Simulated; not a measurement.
# H_O (−1) in a 72-atom cell of SnO2 (P4_2/mnm)

Aim: the structure, spin and electronic states of H_O in SnO2 (P4_2/mnm) with charge −1. The model is a cell of 72 host atoms with 1 O taken out and 1 H put in.

Method: plane-wave PAW DFT, r2SCAN; relaxation and single points of a defect supercell at fixed charge in a uniform background.

### Step 1. The starting structure

The cell holds 72 atoms: 24 Sn, 47 O and 1 H. Its edges and angles: a = 9.516 Å, b = 9.516 Å, c = 9.602 Å, α = 90.0°, β = 90.0°, γ = 90.0°. It derives from SnO2 (space group P4_2/mnm). Nearest the centre at fractional (0.403, 0.597, 0.500): H28 at 0.00 Å, Sn25 at 2.06 Å, Sn62 at 2.07 Å, Sn68 at 2.07 Å, O45 at 2.61 Å, O65 at 2.92 Å, O71 at 2.92 Å, O30 at 2.92 Å. The cell carries charge −1.

Screening for the image-charge correction: ε∞ = (4.60, 4.60, 4.91), ε0 = (13.48, 13.48, 10.42), from a response run on this crystal (DFPT, PBEsol) at that run's own cell.

The cell's shortest repeat is 9.5 Å.

The total moment is held at 2 μB.

### Step 2. Relaxation, r2SCAN

Each atom starts 0.05 Å or so off its site in a random direction: a symmetric start keeps its symmetry, and would miss off-centre moves and Jahn–Teller distortions. Forces are taken at one point at (¼, ¼, ¼). The cell holds 1 electron more than the neutral one, with a uniform background that keeps it neutral on the whole. The moment is locked at 2 μB to get this spin state; other moments, where tried, are runs of their own.

qm1_M2.relax/input.yaml

```yaml
crystal:
  lattice:
    - [9.51550307, 0.0, 0.0]
    - [0.0, 9.51550307, 0.0]
    - [0.0, 0.0, 9.60204439]
  atoms:
    - { symbol: Sn, position: [0.25, 0.25, 0.16666667] }
    - { symbol: Sn, position: [0.0, 0.0, 0.0] }
    - { symbol: O, position: [0.09702862, 0.40297138, 0.16666667] }
    - { symbol: O, position: [0.40297138, 0.09702862, 0.16666667] }
    - { symbol: O, position: [0.15297138, 0.15297138, 0.0] }
    - { symbol: O, position: [0.34702862, 0.34702862, 0.0] }
    - { symbol: Sn, position: [0.25, 0.25, 0.5] }
    - { symbol: Sn, position: [0.0, 0.0, 0.33333333] }
    - { symbol: O, position: [0.09702862, 0.40297138, 0.5] }
    - { symbol: O, position: [0.40297138, 0.09702862, 0.5] }
    - { symbol: O, position: [0.15297138, 0.15297138, 0.33333333] }
    - { symbol: O, position: [0.34702862, 0.34702862, 0.33333333] }
    - { symbol: Sn, position: [0.25, 0.25, 0.83333333] }
    - { symbol: Sn, position: [0.0, 0.0, 0.66666667] }
    - { symbol: O, position: [0.09702862, 0.40297138, 0.83333333] }
    - { symbol: O, position: [0.40297138, 0.09702862, 0.83333333] }
    - { symbol: O, position: [0.15297138, 0.15297138, 0.66666667] }
    - { symbol: O, position: [0.34702862, 0.34702862, 0.66666667] }
    - { symbol: Sn, position: [0.25, 0.75, 0.16666667] }
    - { symbol: Sn, position: [0.0, 0.5, 0.0] }
    - { symbol: O, position: [0.09702862, 0.90297138, 0.16666667] }
    - { symbol: O, position: [0.40297138, 0.59702862, 0.16666667] }
    - { symbol: O, position: [0.15297138, 0.65297138, 0.0] }
    - { symbol: O, position: [0.34702862, 0.84702862, 0.0] }
    - { symbol: Sn, position: [0.25, 0.75, 0.5] }
    - { symbol: Sn, position: [0.0, 0.5, 0.33333333] }
    - { symbol: O, position: [0.09702862, 0.90297138, 0.5] }
    - { symbol: H, position: [0.40297138, 0.59702862, 0.5] }
    - { symbol: O, position: [0.15297138, 0.65297138, 0.33333333] }
    - { symbol: O, position: [0.34702862, 0.84702862, 0.33333333] }
    - { symbol: Sn, position: [0.25, 0.75, 0.83333333] }
    - { symbol: Sn, position: [0.0, 0.5, 0.66666667] }
    - { symbol: O, position: [0.09702862, 0.90297138, 0.83333333] }
    - { symbol: O, position: [0.40297138, 0.59702862, 0.83333333] }
    - { symbol: O, position: [0.15297138, 0.65297138, 0.66666667] }
    - { symbol: O, position: [0.34702862, 0.84702862, 0.66666667] }
    - { symbol: Sn, position: [0.75, 0.25, 0.16666667] }
    - { symbol: Sn, position: [0.5, 0.0, 0.0] }
    - { symbol: O, position: [0.59702862, 0.40297138, 0.16666667] }
    - { symbol: O, position: [0.90297138, 0.09702862, 0.16666667] }
    - { symbol: O, position: [0.65297138, 0.15297138, 0.0] }
    - { symbol: O, position: [0.84702862, 0.34702862, 0.0] }
    - { symbol: Sn, position: [0.75, 0.25, 0.5] }
    - { symbol: Sn, position: [0.5, 0.0, 0.33333333] }
    - { symbol: O, position: [0.59702862, 0.40297138, 0.5] }
    - { symbol: O, position: [0.90297138, 0.09702862, 0.5] }
    - { symbol: O, position: [0.65297138, 0.15297138, 0.33333333] }
    - { symbol: O, position: [0.84702862, 0.34702862, 0.33333333] }
    - { symbol: Sn, position: [0.75, 0.25, 0.83333333] }
    - { symbol: Sn, position: [0.5, 0.0, 0.66666667] }
    - { symbol: O, position: [0.59702862, 0.40297138, 0.83333333] }
    - { symbol: O, position: [0.90297138, 0.09702862, 0.83333333] }
    - { symbol: O, position: [0.65297138, 0.15297138, 0.66666667] }
    - { symbol: O, position: [0.84702862, 0.34702862, 0.66666667] }
    - { symbol: Sn, position: [0.75, 0.75, 0.16666667] }
    - { symbol: Sn, position: [0.5, 0.5, 0.0] }
    - { symbol: O, position: [0.59702862, 0.90297138, 0.16666667] }
    - { symbol: O, position: [0.90297138, 0.59702862, 0.16666667] }
    - { symbol: O, position: [0.65297138, 0.65297138, 0.0] }
    - { symbol: O, position: [0.84702862, 0.84702862, 0.0] }
    - { symbol: Sn, position: [0.75, 0.75, 0.5] }
    - { symbol: Sn, position: [0.5, 0.5, 0.33333333] }
    - { symbol: O, position: [0.59702862, 0.90297138, 0.5] }
    - { symbol: O, position: [0.90297138, 0.59702862, 0.5] }
    - { symbol: O, position: [0.65297138, 0.65297138, 0.33333333] }
    - { symbol: O, position: [0.84702862, 0.84702862, 0.33333333] }
    - { symbol: Sn, position: [0.75, 0.75, 0.83333333] }
    - { symbol: Sn, position: [0.5, 0.5, 0.66666667] }
    - { symbol: O, position: [0.59702862, 0.90297138, 0.83333333] }
    - { symbol: O, position: [0.90297138, 0.59702862, 0.83333333] }
    - { symbol: O, position: [0.65297138, 0.65297138, 0.66666667] }
    - { symbol: O, position: [0.84702862, 0.84702862, 0.66666667] }
  host:
    repeats: [2, 2, 3]
    atoms:
      - { symbol: Sn, position: [0.5, 0.5, 0.5] }
      - { symbol: Sn, position: [0.0, 0.0, 0.0] }
      - { symbol: O, position: [0.19405723, 0.80594277, 0.5] }
      - { symbol: O, position: [0.80594277, 0.19405723, 0.5] }
      - { symbol: O, position: [0.30594277, 0.30594277, 0.0] }
      - { symbol: O, position: [0.69405723, 0.69405723, 0.0] }
total_charge: -1
basis:
  ecutwfc: 500
  xc_grid: 2
hamiltonian:
  xc: r2scan
  pseudopotentials: { kind: paw, paw: { folder: soft_1 } }
kpoints:
  mp_grid: { grid: [1, 1, 1], shift: [0.25, 0.25, 0.25] }
magnetization:
  spin_polarized: true
  initial_magnetization: 2
  spin_locking: { lock_magnetization: hard }
scf:
  occupations: { method: fixed }
  max_iter: 100
output:
  forces: true
  charged_corrections:
    epsilon: [4.6, 4.6, 4.91]
    static_epsilon: [13.48, 13.48, 10.42]
    defect_position: [0.402971, 0.597029, 0.5]
relax:
  f_tol: 0.02
  max_steps: 80
  random_displacement: { amplitude: 0.05, seed: 3235 }
checkpoint:
  write: "../qm1_M2.relax.run"
  compress: false
  write_wavefunctions: true
  write_every: 100000
```

Started as:

```
$ dft run input.yaml --threads 4 --pin off --max-ram 15073MiB --backend cpu --events-out ev --progress --plain --runs-dir out
```

Numbers of over 12 decimals in the logs are rounded to 6 here.

Output:

```text
[... repeated set-up lines and file paths are left out, and long positions are rounded to six places ...]
Warning: This run holds its total moment fixed (magnetization.spin_locking.lock_magnetization: hard) and mixes its density by anderson or broyden (scf.mixing.algorithm, typed or taken by auto). [...]
Engine: dft, aarch64-unknown-linux-gnu
Pseudopotentials: kind: paw
Pseudopotential: Sn, paw, valence charge 14, recommended cutoff 500 eV (meta_gga), soft_1/Sn.paw
Pseudopotential: O, paw, valence charge 6, recommended cutoff 500 eV (meta_gga), soft_1/O.paw
Pseudopotential: H, paw, valence charge 1, recommended cutoff 500 eV (meta_gga), soft_1/H.paw
Functional definition: r2SCAN
  parameter k0 = 0.174
  parameter k1 = 0.065
  parameter a1 = 4.9479
  exchange = r2scan_x(k0 = k0, k1 = k1, a1 = a1)
  correlation = r2scan_c
Crystal: 72 atoms, lattice volume = 869.415 Å³
Basis set: ecut = 500 eV, 22119 PW (Γ), exchange–correlation on 144×144×144 points (8 copies of the dense FFT grid, shifted against one another)
Bands: 383, of which v1, the nominal top of the filled ones, is band 310 counted from 1 (309 counted from 0)
Symmetry: 1 space group operations
k-points: 1
Non-local potential: Sn, projectors of the file, l = 0: 2, l = 1: 2, l = 2: 2, l = 3: 1
Non-local potential: O, projectors of the file, l = 0: 2, l = 1: 2, l = 2: 1
Non-local potential: H, projectors of the file, l = 0: 2, l = 1: 1
PAW form: soft (Blöchl's): semilocal exchange-correlation on the pseudo side does not see the compensation charge
PAW frozen core: Sn, regenerated for the run's functional (the file was generated under x = pbe(κ = 0.804, μ = 0.219515), c = pbe(β = 0.066725))
PAW frozen core: O, regenerated for the run's functional (the file was generated under x = pbe(κ = 0.804, μ = 0.219515), c = pbe(β = 0.066725))
PAW one-centre angular grid: Sn, 590 points (default); XC on 160 Gauss nodes
PAW one-centre angular grid: O, 302 points (default); XC on 160 Gauss nodes
PAW one-centre angular grid: H, 302 points (default); XC on 160 Gauss nodes
Initial density: superposition of atomic densities (chi_scale 0.1, normalization cell, long waves kept (reshape's long-wave potential 0.30 eV rms))
Starting moments: Σ|m| = 2 μB on 72 of 72 sites
Initial wavefunctions: pseudopotential atomic-orbital guess
Functional: x = r2scan, c = r2scan; τ floored in thin density (d = 2e-4 eV/Å³)
SCF iter   1: F=—  HF=-171664.001404 eV  |F-HF|=—  |Δ(HF+E_count)|=         —  Δρ=4.05e-2 (↑3.91e-2 ↓4.05e-2)  dr2=4.64e1  dr2_τ=1.48e0  dr2_m=9.77e-2  M=2.000 μB ∫|m|=2.018 μB  β_m=1.20  ethr=3.10e-3  ⟨swp⟩=4.0  Hψ=2451  notcnv=0  defer=140
preconditioner: auto → Resta (q_TF=auto, 2.579 Å⁻¹)  ε∞=3.2  [insulator: Δε(μ)=0.251 eV  Ē_g=21.109 eV  n_scr=250 (ndim 8)  ℏωp=31.4 eV  f_vac=0.000  ε∞_Penn≈3.2]
spin=Collinear: Resta preconditioning applied to the charge; magnetization (m = ρ↑ − ρ↓) channel mixes plain (no charge-response kernel on spin).
SCF iter   2: F=—  HF=-171661.079668 eV  |F-HF|=—  |Δ(HF+E_count)|=    2.92e0  Δρ=2.62e-2 (↑2.62e-2 ↓2.61e-2)  dr2=1.84e1  dr2_τ=1.19e-1  dr2_m=2.60e-3  M=2.000 μB ∫|m|=2.109 μB  β_m=1.20  ethr=3.10e-3  ⟨swp⟩=3.0  Hψ=1433  notcnv=0  defer=138  κ⁻¹=1.0e0(r=1)
SCF iter   3: F=—  HF=-171661.354663 eV  |F-HF|=—  |Δ(HF+E_count)|=   2.75e-1  Δρ=1.30e-2 (↑1.28e-2 ↓1.30e-2)  dr2=2.98e0  dr2_τ=4.19e-2  dr2_m=9.59e-3  M=2.000 μB ∫|m|=2.155 μB  β_m=1.20  ethr=2.96e-3  ⟨swp⟩=2.0  Hψ=862  notcnv=0  defer=138  κ⁻¹=1.0e-1(r=2)
SCF iter   4: F=—  HF=-171661.700358 eV  |F-HF|=—  |Δ(HF+E_count)|=   3.46e-1  Δρ=6.96e-3 (↑6.96e-3 ↓6.83e-3)  dr2=7.64e-1  dr2_τ=1.72e-2  dr2_m=1.23e-3  M=2.000 μB ∫|m|=2.123 μB  β_m=1.20  ethr=4.80e-4  ⟨swp⟩=3.0  Hψ=1171  notcnv=0  defer=141  κ⁻¹=1.5e-2(r=3)
SCF iter   5: F=—  HF=-171661.815128 eV  |F-HF|=—  |Δ(HF+E_count)|=   1.15e-1  Δρ=1.57e-3 (↑1.57e-3 ↓1.48e-3)  dr2=5.00e-2  dr2_τ=1.01e-3  dr2_m=1.55e-3  M=2.000 μB ∫|m|=2.110 μB  β_m=1.20  ethr=1.23e-4  ⟨swp⟩=2.0  Hψ=922  notcnv=0  defer=142  κ⁻¹=1.8e-3(r=4)
SCF iter   6: F=—  HF=-171661.836903 eV  |F-HF|=—  |Δ(HF+E_count)|=   2.18e-2  Δρ=8.72e-4 (↑8.58e-4 ↓8.72e-4)  dr2=1.42e-2  dr2_τ=3.41e-4  dr2_m=1.47e-4  M=2.000 μB ∫|m|=2.120 μB  β_m=1.20  ethr=8.07e-6  ⟨swp⟩=3.0  Hψ=954  notcnv=0  defer=142  κ⁻¹=5.4e-4(r=5)
SCF iter   7: F=—  HF=-171661.843360 eV  |F-HF|=—  |Δ(HF+E_count)|=   6.46e-3  Δρ=4.48e-4 (↑4.48e-4 ↓4.41e-4)  dr2=3.48e-3  dr2_τ=8.41e-5  dr2_m=4.72e-5  M=2.000 μB ∫|m|=2.123 μB  β_m=1.20  ethr=2.29e-6  ⟨swp⟩=2.0  Hψ=1174  notcnv=0  defer=142  κ⁻¹=1.1e-4(r=6)
SCF iter   8: F=—  HF=-171661.846671 eV  |F-HF|=—  |Δ(HF+E_count)|=   3.31e-3  Δρ=2.58e-4 (↑2.58e-4 ↓1.91e-4)  dr2=1.20e-3  dr2_τ=1.88e-5  dr2_m=9.14e-5  M=2.000 μB ∫|m|=2.122 μB  β_m=1.20  ethr=5.61e-7  ⟨swp⟩=2.0  Hψ=1162  notcnv=0  defer=141  κ⁻¹=3.5e-5(r=7)
SCF iter   9: F=—  HF=-171661.846913 eV  |F-HF|=—  |Δ(HF+E_count)|=   2.41e-4  Δρ=2.61e-4 (↑2.61e-4 ↓1.57e-4)  dr2=1.51e-3  dr2_τ=1.38e-5  dr2_m=7.30e-5  M=2.000 μB ∫|m|=2.122 μB  β_m=1.20  ethr=1.93e-7  ⟨swp⟩=2.0  Hψ=1048  notcnv=0  defer=142  κ⁻¹=2.3e-6(r=8)
[...]
relax step   6: F+E_penalty+E_count = -171663.62487439 eV  Δ(F+E_penalty+E_count) = -1.871e-3 eV  max|allowed force component| = 1.568e-2 eV/Å  Δτ_max = 0.0237 Å  (9 SCF iters, accepted)
NSCF: frozen V_eff on 1 k-points
the band table was solved once a step of the walk had ended and its energy, with any forces and stress, was formed, with the checks that follow a solve (3295 applications of the Hamiltonian). They found nothing against the state; [...]
iter 1 solved again at ethr=4.94e-12 eV; its pass at ethr=3.10e-3 eV (dr2=3.06e-8 eV) is discarded
SCF iter   1: F=—  HF=-171663.624874 eV  |F-HF|=—  |Δ(HF+E_count)|=         —  Δρ=1.26e-6 (↑1.24e-6 ↓1.26e-6)  dr2=3.06e-8  dr2_τ=4.71e-10  dr2_m=2.43e-10  M=2.000 μB ∫|m|=2.127 μB  β_m=1.20  ethr=4.94e-12  ⟨swp⟩=1.0  Hψ=2130  notcnv=0
SCF iter   2: F=-171663.624874 eV  HF=-171663.624874 eV  |F-HF|=2.04e-8  |Δ(HF+E_count)|=   1.77e-8  Δρ=9.58e-7 (↑9.46e-7 ↓9.58e-7)  dr2=1.80e-8  dr2_τ=2.59e-10  dr2_m=3.64e-11  M=2.000 μB ∫|m|=2.127 μB  ethr=4.93e-12  ⟨swp⟩=3.0  Hψ=1536  notcnv=0
SCF 7 converged in 2 iterations: F = -171663.624874 eV  dr2 = 1.80e-8
NSCF: frozen V_eff on 1 k-points
the band table was solved once a step of the walk had ended and its energy, with any forces and stress, was formed, with the checks that follow a solve (2428 applications of the Hamiltonian). They found nothing against the state; [...]
SCF converged after 2 iterations
Stability not checked: this state was not tested for a lower state beside it, because the mixer in use, unlike msr1, does not test its closes by its own steps (another_mixer; see scf.mixing.algorithm and scf.lower_state_search)
Magnetization: 2.0000 μB (311.0000 up, 309.0000 down)
Absolute magnetization: 2.1074 μB (∫|ρ↑−ρ↓|, with the PAW one-centre terms)
Spin contamination: 0.0028 ħ² per cell (⟨S²⟩ above its minimum at these occupations)
Per-site moments (μB) at R_I (Å): [(0.011809, 0.846587), (0.00787521, 0.848859), (0.011859, 0.846587), [... 69 left out ...]
Free energy (F): -171663.624874 eV
Harris-Foulkes:  -171663.624874 eV  (|F-HF|=2.04e-8)
Internal energy: -171663.624874 eV  (E = F + TS)
E sigma→0 (E₀):  -171663.624874 eV
Fermi energy:    11.891065 (↑ 11.943191, ↓ 8.706839) eV
--- Per-component energies (eV) ---
  E_band       = -1943.937896
  E_kinetic    = 12123.798120
  E_local      = -38394.189723  (includes V_loc(G=0)·N_el)
  E_nonlocal   = 5928.148013
  E_hartree    = 17554.719274
  E_xc         = -6109.091796
  E_vxc        = -6844.742382  (∫ρ·V_xc dr)
  E_paw        = -113351.971162  (= ΣΔE_a)
  E_vpaw       = -10295.609765  (= ΣTr[D̂ρ^β])
  E_aug_tail   = 0.014446  (compensation charges beyond the density's cutoff)
  E_vtau       = 429.204929  (kinetic-family band-sum trace: ∫τ·v_τ [+ j·A + Jᵃ·Aᵃ] dr)
  E_ewald      = -49431.198522
  E_core_change = 16.146476  (= ΣΔE_core)
  E_smearing   = -0.000000  (= −TS)
  E_closure    = 0.000000  (closes the sum)
  E_deformation_potential = -17.580425  (in the stress; not in F)
  Σ components = -171663.624874   (vs F -171663.624874, Δ=0.00e0)
--- Forces (eV/Å), atoms counted from 1 ---
  atom   1  Sn    -0.00225565    -0.00229307     0.00389774
  atom   2  Sn     0.00462537    -0.00283825     0.00102928
  [... 22 atoms left out ...]
  atom  25  Sn    -0.00377872     0.00888659    -0.00229675
  [... 2 atoms left out ...]
  atom  28  H      0.00592279    -0.00800630     0.00198070
  atom  29  O      0.00164710    -0.00292700    -0.00529251
  [... 5 atoms left out ...]
  atom  35  O      0.01027661    -0.00268115     0.00862473
  atom  36  O      0.00543094    -0.00956410     0.00714207
  [... 8 atoms left out ...]
  atom  45  O      0.00901796    -0.00555600     0.00080953
  [... 16 atoms left out ...]
  atom  62  Sn    -0.00764733     0.00679769    -0.00594272
  [... 2 atoms left out ...]
  atom  65  O     -0.00178668    -0.00248561    -0.01276741
  [... 2 atoms left out ...]
  atom  68  Sn    -0.00744880     0.00605792     0.00444827
  [... 2 atoms left out ...]
  atom  71  O     -0.00862960    -0.00103230     0.00518465
  [... 1 atom left out ...]
  max |Σ_I F_I| component: 1.02e-3 eV/Å
--- Charged-cell corrections in eV (Makov–Payne, q = -1.000 e, ε = [13.480, 13.480, 10.420]) ---
  F (periodic)     = -171663.624874  (uncorrected; the corrections below are reported, never added to it)
  E_corr1          = +0.171879  (monopole, q²α_M/2ε̄L, of the cell on which ε is isotropic)
  F Makov-Payne    = -171663.452995  (F + E_corr1; no measured alignment; for a localised charge, not one spread in a band: unchecked)
  no potential alignment in this run, which stands beside a crystal: run the host's input off dft write-host-input, and read the two finished runs by dft place-levels (neither reads a slab, a wire or a sheet, whose cell leaves a vacuum)
--- Band table (eV) ---
  k-point 0 ↑: bands = ["-12.7723", "-12.7273", "-12.6998", "-12.6754", [... 375 left out ...] "20.8328", "20.8473", "20.9293", "20.9835"]
  k-point 0 ↓: bands = ["-12.7477", "-12.7088", "-12.6861", "-12.6540", [... 375 left out ...] "20.8969", "20.9058", "20.9884", "21.0451"]
--- Relaxed structure (6 steps of the walk, 6 accepted, 0 SCFs on fresh bases) ---
  F+E_penalty+E_count = -171663.62487439 eV   max|allowed force component| = 1.568e-2 eV/Å
  atoms:
    - { symbol: Sn, position: [0.249181, 0.249921, 0.166130] }
    - { symbol: Sn, position: [0.000259, -0.001349, -0.000258] }
    [... 22 atoms left out ...]
    - { symbol: Sn, position: [0.247758, 0.751130, 0.499714] }
    [... 2 atoms left out ...]
    - { symbol: H, position: [0.395626, 0.603428, 0.499631] }
    - { symbol: O, position: [0.149624, 0.651857, 0.328924] }
    [... 5 atoms left out ...]
    - { symbol: O, position: [0.149181, 0.652170, 0.670391] }
    - { symbol: O, position: [0.346969, 0.849439, 0.670484] }
    [... 8 atoms left out ...]
    - { symbol: O, position: [0.600347, 0.398507, 0.499725] }
    [... 16 atoms left out ...]
    - { symbol: Sn, position: [0.504237, 0.494752, 0.332176] }
    [... 2 atoms left out ...]
    - { symbol: O, position: [0.650491, 0.653785, 0.334794] }
    [... 2 atoms left out ...]
    - { symbol: Sn, position: [0.504300, 0.494585, 0.667377] }
    [... 2 atoms left out ...]
    - { symbol: O, position: [0.649980, 0.654157, 0.664587] }
    [... 1 atom left out ...]
```

It took 6 min on 4 threads of Arm Neoverse V2, shared host; peak memory 4.8 GiB; 24 min of CPU time.

Relaxation path:

| step | energy less that of the first step (eV) | largest force component (eV/Å) |
| --- | --- | --- |
| 1 | 0.0000 | 2.5131 |
| 2 | -1.4868 | 0.5877 |
| 3 | -1.7232 | 0.2282 |
| 4 | -1.7550 | 0.4252 |
| 5 | -1.7759 | 0.0613 |
| 6 | -1.7778 | 0.0157 |

The atoms that moved most (Å, from the sites as typed, ahead of the random displacement, the mean shift of all atoms taken out):

| atom | dx | dy | dz | length |
| --- | --- | --- | --- | --- |
| H28 | -0.068 | 0.069 | -0.001 | 0.096 |
| Sn68 | 0.043 | -0.044 | 0.009 | 0.062 |
| Sn62 | 0.043 | -0.042 | -0.009 | 0.061 |
| O35 | -0.034 | 0.000 | 0.038 | 0.051 |
| O30 | 0.001 | 0.033 | -0.039 | 0.051 |
| O36 | 0.002 | 0.031 | 0.039 | 0.050 |
| O29 | -0.029 | -0.003 | -0.040 | 0.050 |
| O45 | 0.034 | -0.035 | 0.000 | 0.049 |

The largest force component ends at 0.0157 eV/Å, within the tolerance of 0.02 eV/Å. The energy fell by 1.78 eV, counted from the randomly displaced start.

Neighbours of H28 at the end:

| atom | distance (Å) |
| --- | --- |
| Sn25 | 1.989 |
| Sn62 | 2.173 |
| Sn68 | 2.176 |
| O45 | 2.756 |
| O29 | 2.895 |
| O36 | 2.896 |
| O30 | 2.896 |
| O35 | 2.899 |
| O12 | 2.931 |
| O71 | 2.933 |
| O65 | 2.935 |
| O18 | 2.938 |

(Continued in part 2 of 2.)

[Logs are printed without paths, hosts, clocks, repeated set-up lines and the standing remarks that a program may print on its own settings, such as how far it seeks lower states.]

[Hosts, paths, dates, database ids (printed as entryN), source tags and the programs' standing remarks are cut or masked in the printed files.]

[A defect's name tells the site on which it was built; relaxed atoms can leave that site.]

[For some hosts the program warned that the k-mesh of the response run may be too coarse for force constants and the static dielectric constant; such warnings are not shown here.]
